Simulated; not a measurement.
# Spin–orbit splitting of the valence-band top in zincblende InP and its effect on the gap

A band calculation without spin–orbit coupling gives InP a threefold valence top at Γ. Anyone who uses its gap for an emitter or a detector needs to know how far that edge moves once the coupling is included, and where the split-off band lies. Here one level from a spin–orbit calculation is used to place the other and to correct the gap. The first attempt contains an error in the gap, which is found and corrected further on.

## From three orbitals to two levels

The three states at the valence top transform like $x$, $y$ and $z$, so they behave as an effective $l=1$. With spin they span six states. In the double group of the zincblende lattice these form a fourfold level Γ₈ and a twofold level Γ₇, which correspond to $j=3/2$ and $j=1/2$.

The first approximation is to keep only the coupling within the triplet, $H_{so}=\lambda\,\mathbf l\cdot\mathbf s$. From

$$\mathbf l\cdot\mathbf s=\tfrac12\left[j(j+1)-l(l+1)-s(s+1)\right]$$

the product is $+\tfrac12$ for $j=3/2$ and $-1$ for $j=1/2$, so that

$$E_{3/2}=\varepsilon_t+\frac{\lambda}{2},\qquad E_{1/2}=\varepsilon_t-\lambda,\qquad \Delta=\frac{3\lambda}{2}.$$

The conduction edge of InP also lies at Γ. It is s-like and does not shift in first order.

The second approximation is that the runs with and without coupling share one energy zero, which holds only as far as the coupling leaves the electron density unchanged. The starting structures came from the Crystallography Open Database.

| quantity | symbol | value | unit | origin |
| --- | --- | --- | --- | --- |
| threefold level at Γ without spin-orbit coupling, from the valence top of that calculation | $\varepsilon_t$ | 0 | eV | computed [1] |
| twofold level with spin-orbit coupling, same zero | $E_{1/2}$ | −0.08130 | eV | computed [2] |
| gap without spin-orbit coupling | $E_g^0$ | 1.509 | eV | computed [1] |
| levels of the filled d shell at Γ without spin-orbit coupling: threefold | $\varepsilon_{t_2}$ | −15.936 | eV | computed [1] |
| twofold | $\varepsilon_e$ | −15.773 | eV | computed [1] |
| twofold d level with spin-orbit coupling | $E_7$ | −15.579 | eV | computed [2] |

[1] Computed: unnamed code, DFT, HSE06, plane waves, PAW; PAW set soft_1.

[2] Computed: unnamed code, DFT, HSE06 with spin-orbit coupling, plane waves, PAW; PAW set soft_1.

## First attempt

The twofold level gives the coupling constant:

$$\lambda=\varepsilon_t-E_{1/2}=0-(-0.08130)=0.08130\ \text{eV}.$$

The fourfold level and the splitting follow:

$$E_{3/2}=0+\frac{0.08130}{2}=0.04065\ \text{eV},\qquad \Delta=\frac{3\times0.08130}{2}=0.1220\ \text{eV}.$$

The coupling has opened a splitting $\Delta$ at the valence top, and the gap shrinks by that amount:

$$-\delta E_g=0.1220\ \text{eV},\qquad E_g^{SO}=1.509-0.1220=1.387\ \text{eV}.$$

## The check and the correction

$H_{so}$ has zero trace: four states at $+\lambda/2$ balance two at $-\lambda$. With the conduction edge fixed, a gap smaller by 0.1220 eV would put the four upper states at +0.1220 eV, while the two lower ones stay at −0.08130 eV. The six energies would then add up to about +0.3 eV instead of zero.

The fault is in the last step. $\Delta$ is the distance between the two valence levels, but the gap responds only to the level at the edge, measured from where the triplet stood before. That level rises by $\Delta/3=\lambda/2$; the other two thirds of $\Delta$ are the descent of the split-off level. Hence

$$-\delta E_g=\frac{\lambda}{2}=\frac{0.08130}{2}=0.04065\ \text{eV},$$

$$E_g^{SO}=1.509-0.04065=1.468\ \text{eV}.$$

The lowering is $100\times0.04065/1.509=2.7\,\%$ of the gap. An error of 10 % in $\lambda$ would move the gap by only about 4 meV, far less than the usual error of a hybrid functional in the gap itself.

## The same coupling in the indium d shell

The filled d shell gives a harder test, because its threefold and twofold levels lie close together. The threefold set $t_2$ again acts as $l=1$, but with reversed sign, so its Γ₇ level lies at $\varepsilon_{t_2}+\xi_d$:

$$\xi_d=-15.579-(-15.936)=0.357\ \text{eV}.$$

The two Γ₈ levels, one from $t_2$ and one from $e$, mix through

$$\begin{pmatrix}\varepsilon_{t_2}-\xi_d/2 & \sqrt{3/2}\,\xi_d\\ \sqrt{3/2}\,\xi_d & \varepsilon_e\end{pmatrix}.$$

Its eigenvalues are $m\pm\rho$, with

$$m=\frac{-15.936-0.357/2-15.773}{2}=-15.944\ \text{eV},$$

$$\rho=\sqrt{\left(\frac{0.3415}{2}\right)^2+1.5\times0.357^2}=0.469\ \text{eV},$$

where $0.3415\ \text{eV}=\varepsilon_e-\varepsilon_{t_2}+\xi_d/2$. The levels are

$$E_8^-=-15.944-0.469=-16.413\ \text{eV},$$

$$E_8^+=-15.944+0.469=-15.475\ \text{eV}.$$

With equal $\varepsilon_{t_2}$ and $\varepsilon_e$ the matrix gives $+\xi_d$ and $-3\xi_d/2$, measured from the common level, the $j=5/2$ and $j=3/2$ energies of a free shell. Here $\xi_d$ is about twice the crystal-field splitting, so the shell is nearer to this limit than to separate $t_2$ and $e$ levels.

| quantity | by hand | reference | unit | hand value less reference |
| --- | --- | --- | --- | --- |
| fourfold level, against the calculation with spin-orbit coupling | 0.04065 | 0.03560 (a) | eV | +0.00505 |
| splitting | 0.1220 | 0.1169 (a) | eV | +0.0051 (+4.4 %) |
| gap | 1.468 | 1.474 (a) | eV | −0.0060 (−0.4 %) |
| splitting, against measurement (split-off band below valence band top at Gamma) | 0.1220 | 0.108 (b) | eV | +0.0140 (+13.0 %) |
| lower fourfold d level | −16.413 | −16.386 (a) | eV | −0.027 |
| upper fourfold d level | −15.475 | −15.470 (a) | eV | −0.0050 |

(a) Full calculation, as in [2].

(b) Measured: "Carrier thermalization dynamics in single Zincblende and Wurtzite InP nanowires" (2014, arXiv:1410.8601); 10 K; transient Rayleigh scattering, lineshape fit; single MOCVD nanowire, about 150 nm diameter, lightly Si-doped; Fit parameter from a band-to-band model of photoexcited nanowire spectra; stated uncertainty 0.93 %.

## What the comparison shows

The reference for the fourfold level and the input $E_{1/2}$ come from the same full calculation. The comparison therefore tests how the splitting is shared between the levels, not whether its size can be predicted from nothing.

The fourfold level comes out 5 meV too high, and the errors in the splitting and the gap are essentially the same error. In the full calculation the weighted centre of the six states has dropped by about 3 meV, and the model reads that drop as extra $\lambda$.

A common offset between the two runs is not the main cause, unless a separate shift of the conduction edge hides it. Adding the full gap to the full fourfold level puts the conduction edge at $1.474+0.03560=1.510$ eV, against 1.509 eV without coupling, which agrees within rounding.

Second-order coupling to the higher p-like conduction triplet has the right sign, since it presses the valence states down. Repulsion between the two triplets alone would also raise the centre of the upper one, but in the full calculation that centre falls, by about 8 meV. This coupling alone therefore does not describe both shifts, and its share in the valence drop stays open.

In the d shell the lower Γ₈ level is 27 meV too deep and the upper one 5 meV. The centre of the ten d states has risen by about 0.01 eV in the full calculation, and the model counts this rise as part of $\xi_d$. Repulsion from the bands above would push the shell down, so a small change of the potential near indium is the likelier cause, though that is a conjecture.

Against the measured splitting the estimate is 0.014 eV too large. About 0.005 eV of this belongs to the triplet model; the other 0.009 eV already separates the full calculation from experiment. Too much indium d character at the valence top cannot explain that remainder, because d admixture reduces $\lambda$. An overestimate of the p-state coupling by the functional or the PAW set is possible, but conjectured.

The measured value is a fit parameter from a single nanowire at 10 K. Its stated uncertainty is about 1 meV, and confinement in a wire 150 nm thick is smaller still. Strain or the choice of fit model could add a systematic error.

For InP, then, the valence top becomes a fourfold edge above a twofold split-off level, and the gap falls by about one third of their separation. The triplet model gives the edge to about 5 meV. It becomes less safe in compounds of heavier atoms, where second-order shifts grow.

## A neighbouring quantity

The higher p-like conduction triplet at Γ splits in the same order, the fourfold level above the twofold one, with a coupling constant of its own. In the full calculation its splitting is about 0.46 eV, roughly four times that of the valence top.

Measured cost of this study's runs, whether or not they are used above (SCF and bands, InP, 2 atoms, k-mesh 4×4×4, cutoff 420 eV), all on 1 × NVIDIA H100 80GB HBM3 (shared by up to 6 runs) with 3 threads of AMD EPYC 7R13 (Zen 3), shared host:

| level | wall time |
| --- | --- |
| HSE06 | 14 s |
| HSE06, spin-orbit | 15 s |
